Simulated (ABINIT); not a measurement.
# Beyond one shot: NaHO (R3m), part 2 of 3

How far does self-consistency move the gap of NaHO (R3m)?

ABINIT 10.8.3; LDA and many-body steps on it, plane waves. Known limits of the many-body steps: not at the basis limit; coarse k mesh.

So far. Step 5 (evGW0, cycle 1): Against G0W0 in ABINIT (4×4×4 mesh, 29 bands, screening to 106.1 eV, Godby-Needs plasmon pole), the gap moves by +0.590 eV. This first cycle still uses the starting levels; it takes the full correction, at all points of the mesh, and its linearised value is 5.981 eV. Step 6 (evGW0, cycle 2): Against the cycle before, the gap moves by −0.107 eV.

## 7. evGW0, cycle 3

Level of this step: evGW0 on LDA, plane waves, norm-conserving pseudopotentials (ABINIT).

The input, run.abi:

```
acell 3*1.0 Angstrom
rprim 
  1.905653384186 1.100229494321 2.540512334809
  -1.905653384186 1.100229494321 2.540512334809
  0.000000000000 -2.200458988704 2.540512334782
ntypat 3
znucl 11 1 8
natom 3
typat 1 2 3
xred 
  0.014030000000 0.014030000000 0.014030000000
  0.613306000000 0.613306000000 0.613306000000
  0.485869000000 0.485869000000 0.485869000000
pp_dirpath "pseudos"
pseudos "Na.upf, H.upf, O.upf"
ecut 38
ngkpt 4 4 4
nshiftk 1
shiftk 0 0 0
kptopt 1
chksymbreak 0
istwfk *1
occopt 1
irdwfk 1
optdriver 4
nband 29
gwcalctyp 10
ecutsigx 38
symsigma 1
nkptgw 13
kptgw 
  0.0000000000 0.0000000000 0.0000000000
  0.2500000000 0.0000000000 0.0000000000
  0.5000000000 0.0000000000 0.0000000000
  0.2500000000 0.2500000000 0.0000000000
  0.5000000000 0.2500000000 0.0000000000
  -0.2500000000 0.2500000000 0.0000000000
  0.5000000000 0.5000000000 0.0000000000
  0.2500000000 0.2500000000 0.2500000000
  0.5000000000 0.2500000000 0.2500000000
  -0.2500000000 0.2500000000 0.2500000000
  0.5000000000 0.5000000000 0.2500000000
  -0.2500000000 0.5000000000 0.2500000000
  0.5000000000 0.5000000000 0.5000000000
bdgw 
  1 12
  1 12
  1 12
  1 12
  1 12
  1 12
  1 12
  1 12
  1 12
  1 12
  1 12
  1 12
  1 12
ecuteps 3.9
irdscr 1
ppmodel 1
irdqps 1
indata_prefix "in"
outdata_prefix "out"
tmpdata_prefix "tmp"
```

Run with:

```console
> OMP_NUM_THREADS=1 mpirun -n 4 abinit run.abi > log
```

What it wrote:

```text
.Version 10.8.3 of ABINIT. v10.8.2 released Aug 2026.

 Symmetries : space group R3 m (#160); Bravais hR (rhombohedral)
[... echo of the input left out ...]
== DATASET  1 ==================================================================
-   mpi_nproc: 4, omp_nthreads: 1 (-1 if OMP is not activated)

--- !DatasetInfo
iteration_state: {dtset: 1, }
dimensions: {natom: 3, nkpt: 13, mband: 29, nsppol: 1, nspinor: 1, nspden: 1, mpw: 2428, }
cutoff_energies: {ecut:  38.0, pawecutdg:  -1.0, }
[...]
.  kptgw no:  3; Maximum DeltaE = (  -0.131   0.010) for band index:  5
[...]
.  kptgw no: 12; Maximum DeltaE = (  -3.948  -0.959) for band index:  1
.  kptgw no: 13; Maximum DeltaE = (   0.304  -0.617) for band index:  1

== END DATASET(S) ==============================================================
================================================================================

 -outvars: echo values of variables after computation  --------
           etotal      0.0000000000E+00
            nband          29
             nkpt          13
          spgroup         160
 [... the other variables as echoed above ...]

 Calculation completed.
```

The job ended after 26 s (4 MPI ranks of Intel Xeon Platinum 8488C (Sapphire Rapids), shared host; peak memory 0.85 GiB).

Numbers from this step:

```
quasiparticle gap on the mesh                         : 6.459 eV
gap of the density functional on the mesh             : 3.075 eV
k of the valence top                                  : 0, 0, 0
k of the conduction bottom                            : 0, 0, 0
least direct quasiparticle gap on the computed points : 6.459 eV
```

Against the cycle before, the gap moves by −0.005 eV.

## 8. Screening, 4×4×4 mesh, 29 bands, screening to 106.1 eV

This step: RPA screening on LDA, plane waves, norm-conserving pseudopotentials.

The input, run.abi:

```
acell 3*1.0 Angstrom
rprim 
  1.905653384186 1.100229494321 2.540512334809
  -1.905653384186 1.100229494321 2.540512334809
  0.000000000000 -2.200458988704 2.540512334782
ntypat 3
znucl 11 1 8
natom 3
typat 1 2 3
xred 
  0.014030000000 0.014030000000 0.014030000000
  0.613306000000 0.613306000000 0.613306000000
  0.485869000000 0.485869000000 0.485869000000
pp_dirpath "pseudos"
pseudos "Na.upf, H.upf, O.upf"
ecut 38
ngkpt 4 4 4
nshiftk 1
shiftk 0 0 0
kptopt 1
chksymbreak 0
istwfk *1
occopt 1
irdwfk 1
optdriver 3
nband 29
ecuteps 3.9
inclvkb 2
awtr 1
symchi 1
gwcalctyp 10
mbpt_sciss 3.844 eV
nqptdm 1
qptdm 
  0 0 0
indata_prefix "in"
outdata_prefix "out"
tmpdata_prefix "tmp"
```

What it wrote:

```text
.Version 10.8.3 of ABINIT. v10.8.2 released Aug 2026.

 Symmetries : space group R3 m (#160); Bravais hR (rhombohedral)
[... echo of the input left out ...]
== DATASET  1 ==================================================================
-   mpi_nproc: 4, omp_nthreads: 1 (-1 if OMP is not activated)

--- !DatasetInfo
iteration_state: {dtset: 1, }
dimensions: {natom: 3, nkpt: 13, mband: 29, nsppol: 1, nspinor: 1, nspden: 1, mpw: 2428, }
cutoff_energies: {ecut:  38.0, pawecutdg:  -1.0, }
electrons: {nelect:   1.60000000E+01, charge:   0.00000000E+00, occopt:   1.00000000E+00, tsmear:   1.00000000E-02, }

 SCREENING: Calculation of the susceptibility and dielectric matrices

 Based on a program developped by R.W. Godby, V. Olevano, G. Onida, and L. Reining.
 Incorporated in ABINIT by V. Olevano, G.-M. Rignanese, and M. Torrent.
.Using double precision arithmetic ; gwpc =  8

[... cell and pseudopotentials left out ...]
--------------------------------------------------------------------------------

 ==== K-mesh for the wavefunctions ====
 Number of points in the irreducible wedge :    13
[... list of points left out ...]
 Together with  6 symmetry operations and time-reversal symmetry
 yields    64 points in the full Brillouin Zone.

 ==== Q-mesh for the screening function ====
 Number of points in the irreducible wedge :    13
[... list of points left out ...]
 Together with  6 symmetry operations and time-reversal symmetry
 yields    64 points in the full Brillouin Zone.

 setmesh: FFT mesh size selected  =    24x   24x   24
          total number of points  =        13824

 vcoul_init : cutoff-mode = AUXILIARY_FUNCTION
 q-points for optical limit:   1
     1)      0.000010    0.000020    0.000030

 Dielectric matrix will be calculated only for some
 selected q points provided by the user through the input variables
 nqptdm and qptdm

- screening: taking advantage of time-reversal symmetry
- Maximum band index for partially occupied states nbvw = 8
- Remaining bands to be divided among processors   nbcw = 21
- Number of bands treated by each node ~5

 rdqps: reading QP wavefunctions of the previous step
        looking for file in_QPS
 file not found, 1st iteration initialized with KS eigenelements

 screening : performing a first self-consistency
 update of the energies in W by a scissor operator
 applying a scissor operator of [eV] :   3.844

 Number of electrons calculated from density =   16.0000; Expected =   16.0000
 average of density, n =  0.074186
 r_s =    1.4764
 omega_plasma =   26.2735 [eV]

 calculating chi0 at frequencies [eV] :
  1    0.000000E+00    0.000000E+00
  2    0.000000E+00    2.627347E+01

--------------------------------------------------------------------------------
  q-point number  1        q = ( 0.000000, 0.000000, 0.000000) [r.l.u.]
--------------------------------------------------------------------------------
[... chi0 elements left out ...]
 For q-point:  0.000010 0.000020 0.000030
  dielectric constant =   1.9850
  dielectric constant without local fields =   2.1210

  Average fulfillment of the sum rule on Im[epsilon] for q-point    1 :     29.85  [%]
[... wings left out ...]
== END DATASET(S) ==============================================================
================================================================================

 -outvars: echo values of variables after computation  --------
           etotal      0.0000000000E+00
            nband          29
             nkpt          13
          spgroup         160
 [... the other variables as echoed above ...]

 Calculation completed.
```

It took 2.4 s on 4 MPI ranks; peak memory 0.13 GiB.

Numbers from this step:

```
ε∞ with local fields, on this mesh, along the program's q direction : 1.985
the same without local fields                                       : 2.121
plasma frequency                                                    : 26.27 eV
plane waves in the screening matrix                                 : 77
```

This screening uses the functional's bands under a rigid shift, the mean opening of the cycle before.

## 9. Screening, 4×4×4 mesh, 29 bands, screening to 106.1 eV

This step: RPA screening on LDA from quasiparticle energies, plane waves, norm-conserving pseudopotentials.

Changes to run.abi since step 8:

```diff
@@ -30,7 +30,18 @@
 symchi 1
+irdqps 1
 gwcalctyp 10
-mbpt_sciss 3.844 eV
-nqptdm 1
+nqptdm 12
 qptdm 
-  0 0 0
+  0.2500000000 0.0000000000 0.0000000000
+  0.5000000000 0.0000000000 0.0000000000
+  0.2500000000 0.2500000000 0.0000000000
+  0.5000000000 0.2500000000 0.0000000000
+  -0.2500000000 0.2500000000 0.0000000000
+  0.5000000000 0.5000000000 0.0000000000
+  0.2500000000 0.2500000000 0.2500000000
+  0.5000000000 0.2500000000 0.2500000000
+  -0.2500000000 0.2500000000 0.2500000000
+  0.5000000000 0.5000000000 0.2500000000
+  -0.2500000000 0.5000000000 0.2500000000
+  0.5000000000 0.5000000000 0.5000000000
 indata_prefix "in"
```

The input, mrgscr.stdin:

```
2
merged
q0_SCR
out_SCR
1
```

Run with:

```console
> OMP_NUM_THREADS=1 mpirun -n 4 abinit run.abi > log; mrgscr < mrgscr.stdin
```

What it wrote:

```text
.Version 10.8.3 of ABINIT. v10.8.2 released Aug 2026.

 Symmetries : space group R3 m (#160); Bravais hR (rhombohedral)
[... echo of the input left out ...]
== DATASET  1 ==================================================================
-   mpi_nproc: 4, omp_nthreads: 1 (-1 if OMP is not activated)

--- !DatasetInfo
iteration_state: {dtset: 1, }
dimensions: {natom: 3, nkpt: 13, mband: 29, nsppol: 1, nspinor: 1, nspden: 1, mpw: 2428, }
cutoff_energies: {ecut:  38.0, pawecutdg:  -1.0, }
[...]
q-point number  1        q = ( 0.250000, 0.000000, 0.000000) [r.l.u.]
--------------------------------------------------------------------------------
[... chi0 elements left out ...]
  Average fulfillment of the sum rule on Im[epsilon] for q-point    2 :     50.95  [%]

--------------------------------------------------------------------------------
  q-point number  2        q = ( 0.500000, 0.000000, 0.000000) [r.l.u.]
--------------------------------------------------------------------------------
[... chi0 elements left out ...]
  Average fulfillment of the sum rule on Im[epsilon] for q-point    3 :     42.93  [%]

 [... 10 further q-points ...]
```

The job ended after 6.6 s (4 MPI ranks; peak memory 0.44 GiB).

Numbers from this step:

| Property | Result |
| --- | --- |
| plasma frequency | 26.27 eV |
| plane waves in the screening matrix | 77 |

This screening reads the quasiparticle levels of the cycle before.

## 10. evGW, cycle 1

This step: evGW on LDA, plane waves, norm-conserving pseudopotentials.

Changes to run.abi since step 9:

```diff
@@ -24,12 +24,10 @@
 irdwfk 1
-optdriver 3
+optdriver 4
 nband 29
-ecuteps 3.9
-inclvkb 2
-awtr 1
-symchi 1
-irdqps 1
 gwcalctyp 10
-nqptdm 12
-qptdm 
+ecutsigx 38
+symsigma 1
+nkptgw 13
+kptgw 
+  0.0000000000 0.0000000000 0.0000000000
   0.2500000000 0.0000000000 0.0000000000
@@ -46,2 +44,20 @@
   0.5000000000 0.5000000000 0.5000000000
+bdgw 
+  1 12
+  1 12
+  1 12
+  1 12
+  1 12
+  1 12
+  1 12
+  1 12
+  1 12
+  1 12
+  1 12
+  1 12
+  1 12
+ecuteps 3.9
+irdscr 1
+ppmodel 1
+irdqps 1
 indata_prefix "in"
```

Run with:

```console
> OMP_NUM_THREADS=1 mpirun -n 4 abinit run.abi > log
```

What it wrote:

```text
.Version 10.8.3 of ABINIT. v10.8.2 released Aug 2026.

 Symmetries : space group R3 m (#160); Bravais hR (rhombohedral)
[... echo of the input left out ...]
== DATASET  1 ==================================================================
-   mpi_nproc: 4, omp_nthreads: 1 (-1 if OMP is not activated)

--- !DatasetInfo
iteration_state: {dtset: 1, }
dimensions: {natom: 3, nkpt: 13, mband: 29, nsppol: 1, nspinor: 1, nspden: 1, mpw: 2428, }
cutoff_energies: {ecut:  38.0, pawecutdg:  -1.0, }
[...]
.  kptgw no:  3; Maximum DeltaE = (  -1.341  -0.016) for band index:  5
[...]
.  kptgw no: 12; Maximum DeltaE = (  -1.547  -0.047) for band index:  1
.  kptgw no: 13; Maximum DeltaE = (  -1.179   0.007) for band index:  5

== END DATASET(S) ==============================================================
================================================================================

 -outvars: echo values of variables after computation  --------
           etotal      0.0000000000E+00
            nband          29
             nkpt          13
          spgroup         160
 [... the other variables as echoed above ...]

 Calculation completed.
```

The job ended after 25 s (4 MPI ranks; peak memory 0.85 GiB).

This step gave:

```yaml
quasiparticle_gap_on_the_mesh: 7.342 eV
gap_of_the_density_functional_on_the_mesh: 3.075 eV
k_of_the_valence_top: 0, 0, 0
k_of_the_conduction_bottom: 0, 0, 0
least_direct_quasiparticle_gap_on_the_computed_points: 7.342 eV
```

Against G0W0 in ABINIT (4×4×4 mesh, 29 bands, screening to 106.1 eV, Godby-Needs plasmon pole), the gap moves by +1.361 eV.

## 11. Screening, 4×4×4 mesh, 29 bands, screening to 106.1 eV

This step: RPA screening on LDA, plane waves, norm-conserving pseudopotentials.

The input, run.abi:

```
acell 3*1.0 Angstrom
rprim 
  1.905653384186 1.100229494321 2.540512334809
  -1.905653384186 1.100229494321 2.540512334809
  0.000000000000 -2.200458988704 2.540512334782
ntypat 3
znucl 11 1 8
natom 3
typat 1 2 3
xred 
  0.014030000000 0.014030000000 0.014030000000
  0.613306000000 0.613306000000 0.613306000000
  0.485869000000 0.485869000000 0.485869000000
pp_dirpath "pseudos"
pseudos "Na.upf, H.upf, O.upf"
ecut 38
ngkpt 4 4 4
nshiftk 1
shiftk 0 0 0
kptopt 1
chksymbreak 0
istwfk *1
occopt 1
irdwfk 1
optdriver 3
nband 29
ecuteps 3.9
inclvkb 2
awtr 1
symchi 1
gwcalctyp 10
mbpt_sciss 4.799 eV
nqptdm 1
qptdm 
  0 0 0
indata_prefix "in"
outdata_prefix "out"
tmpdata_prefix "tmp"
```

What it wrote:

```text
.Version 10.8.3 of ABINIT. v10.8.2 released Aug 2026.

 Symmetries : space group R3 m (#160); Bravais hR (rhombohedral)
[... echo of the input left out ...]
== DATASET  1 ==================================================================
-   mpi_nproc: 4, omp_nthreads: 1 (-1 if OMP is not activated)

--- !DatasetInfo
iteration_state: {dtset: 1, }
dimensions: {natom: 3, nkpt: 13, mband: 29, nsppol: 1, nspinor: 1, nspden: 1, mpw: 2428, }
cutoff_energies: {ecut:  38.0, pawecutdg:  -1.0, }
[...]
[... chi0 elements left out ...]
 For q-point:  0.000010 0.000020 0.000030
  dielectric constant =   1.9274
  dielectric constant without local fields =   2.0518

  Average fulfillment of the sum rule on Im[epsilon] for q-point    1 :     30.70  [%]
[... wings left out ...]
== END DATASET(S) ==============================================================
================================================================================

 -outvars: echo values of variables after computation  --------
           etotal      0.0000000000E+00
            nband          29
             nkpt          13
          spgroup         160
 [... the other variables as echoed above ...]

 Calculation completed.
```

Elapsed: 2.5 s, on 4 MPI ranks; peak memory 0.12 GiB.

This step gave:

```yaml
eps_infinity_with_local_fields_on_this_mesh_along_the_program_s_q_direction: 1.927
the_same_without_local_fields: 2.052
plasma_frequency: 26.27 eV
plane_waves_in_the_screening_matrix: 77
```

This screening uses the functional's bands under a rigid shift, the mean opening of the cycle before.

## 12. Screening, 4×4×4 mesh, 29 bands, screening to 106.1 eV

This step: RPA screening on LDA from quasiparticle energies, plane waves, norm-conserving pseudopotentials.

Changes to run.abi since step 11:

```diff
@@ -30,7 +30,18 @@
 symchi 1
+irdqps 1
 gwcalctyp 10
-mbpt_sciss 4.799 eV
-nqptdm 1
+nqptdm 12
 qptdm 
-  0 0 0
+  0.2500000000 0.0000000000 0.0000000000
+  0.5000000000 0.0000000000 0.0000000000
+  0.2500000000 0.2500000000 0.0000000000
+  0.5000000000 0.2500000000 0.0000000000
+  -0.2500000000 0.2500000000 0.0000000000
+  0.5000000000 0.5000000000 0.0000000000
+  0.2500000000 0.2500000000 0.2500000000
+  0.5000000000 0.2500000000 0.2500000000
+  -0.2500000000 0.2500000000 0.2500000000
+  0.5000000000 0.5000000000 0.2500000000
+  -0.2500000000 0.5000000000 0.2500000000
+  0.5000000000 0.5000000000 0.5000000000
 indata_prefix "in"
```

mrgscr.stdin is that of step 9.

Run with:

```console
> OMP_NUM_THREADS=1 mpirun -n 4 abinit run.abi > log; mrgscr < mrgscr.stdin
```

What it wrote:

```text
.Version 10.8.3 of ABINIT. v10.8.2 released Aug 2026.

 Symmetries : space group R3 m (#160); Bravais hR (rhombohedral)
[... echo of the input left out ...]
== DATASET  1 ==================================================================
-   mpi_nproc: 4, omp_nthreads: 1 (-1 if OMP is not activated)

--- !DatasetInfo
iteration_state: {dtset: 1, }
dimensions: {natom: 3, nkpt: 13, mband: 29, nsppol: 1, nspinor: 1, nspden: 1, mpw: 2428, }
cutoff_energies: {ecut:  38.0, pawecutdg:  -1.0, }
[...]
q-point number  1        q = ( 0.250000, 0.000000, 0.000000) [r.l.u.]
--------------------------------------------------------------------------------
[... chi0 elements left out ...]
  Average fulfillment of the sum rule on Im[epsilon] for q-point    2 :     52.72  [%]

--------------------------------------------------------------------------------
  q-point number  2        q = ( 0.500000, 0.000000, 0.000000) [r.l.u.]
--------------------------------------------------------------------------------
[... chi0 elements left out ...]
  Average fulfillment of the sum rule on Im[epsilon] for q-point    3 :     44.25  [%]

 [... 10 further q-points ...]
```

Elapsed: 6.8 s, on 4 MPI ranks; peak memory 0.45 GiB; 26 s of CPU time.

Numbers from this step:

```yaml
plasma_frequency: 26.27 eV
plane_waves_in_the_screening_matrix: 77
```

This screening reads the quasiparticle levels of the cycle before.

## 13. evGW, cycle 2

This step: evGW on LDA, plane waves, norm-conserving pseudopotentials.

Changes to run.abi since step 12:

```diff
@@ -24,12 +24,10 @@
 irdwfk 1
-optdriver 3
+optdriver 4
 nband 29
-ecuteps 3.9
-inclvkb 2
-awtr 1
-symchi 1
-irdqps 1
 gwcalctyp 10
-nqptdm 12
-qptdm 
+ecutsigx 38
+symsigma 1
+nkptgw 13
+kptgw 
+  0.0000000000 0.0000000000 0.0000000000
   0.2500000000 0.0000000000 0.0000000000
@@ -46,2 +44,20 @@
   0.5000000000 0.5000000000 0.5000000000
+bdgw 
+  1 12
+  1 12
+  1 12
+  1 12
+  1 12
+  1 12
+  1 12
+  1 12
+  1 12
+  1 12
+  1 12
+  1 12
+  1 12
+ecuteps 3.9
+irdscr 1
+ppmodel 1
+irdqps 1
 indata_prefix "in"
```

Run with:

```console
> OMP_NUM_THREADS=1 mpirun -n 4 abinit run.abi > log
```

What it wrote:

```text
.Version 10.8.3 of ABINIT. v10.8.2 released Aug 2026.

 Symmetries : space group R3 m (#160); Bravais hR (rhombohedral)
[... echo of the input left out ...]
== DATASET  1 ==================================================================
-   mpi_nproc: 4, omp_nthreads: 1 (-1 if OMP is not activated)

--- !DatasetInfo
iteration_state: {dtset: 1, }
dimensions: {natom: 3, nkpt: 13, mband: 29, nsppol: 1, nspinor: 1, nspden: 1, mpw: 2428, }
cutoff_energies: {ecut:  38.0, pawecutdg:  -1.0, }
[...]
.  kptgw no:  3; Maximum DeltaE = (   0.644  -0.120) for band index:  1
[...]
.  kptgw no: 12; Maximum DeltaE = (   1.387  -0.073) for band index:  1
.  kptgw no: 13; Maximum DeltaE = (  -0.184  -0.175) for band index:  1

== END DATASET(S) ==============================================================
================================================================================

 -outvars: echo values of variables after computation  --------
           etotal      0.0000000000E+00
            nband          29
             nkpt          13
          spgroup         160
 [... the other variables as echoed above ...]

 Calculation completed.
```

The job ended after 26 s (4 MPI ranks; peak memory 0.85 GiB).

This step gave:

- quasiparticle gap on the mesh: 7.488 eV
- gap of the density functional on the mesh: 3.075 eV
- k of the valence top: 0, 0, 0
- k of the conduction bottom: 0, 0, 0
- least direct quasiparticle gap on the computed points: 7.488 eV

Against the cycle before, the gap moves by +0.146 eV.

(Continued in part 3 of 3.)

[Paths, hosts, dates, memory and timing lines, banners, echoed tables and standing remarks are left out of the program output.]

[Logs are printed without paths, hosts, clocks, repeated set-up lines and the standing remarks that a program may print on its own settings, such as how far it seeks lower states.]

[Runs of the session that timed out or met a known fault of the program may be left out.]

[Hosts, paths, dates, database ids (printed as entryN), source tags and the programs' standing remarks are cut or masked in the printed files.]

[G0W0 gaps are taken among the corrected bands and points alone; a level outside them can change the order at an edge.]

[Where the unnamed code stands beside ABINIT at settings called matched, ABINIT's density can come from a denser mesh and the files from another edition; pairs whose starting gaps differed by over 0.03 eV were left out, so agreement reads better than it is.]
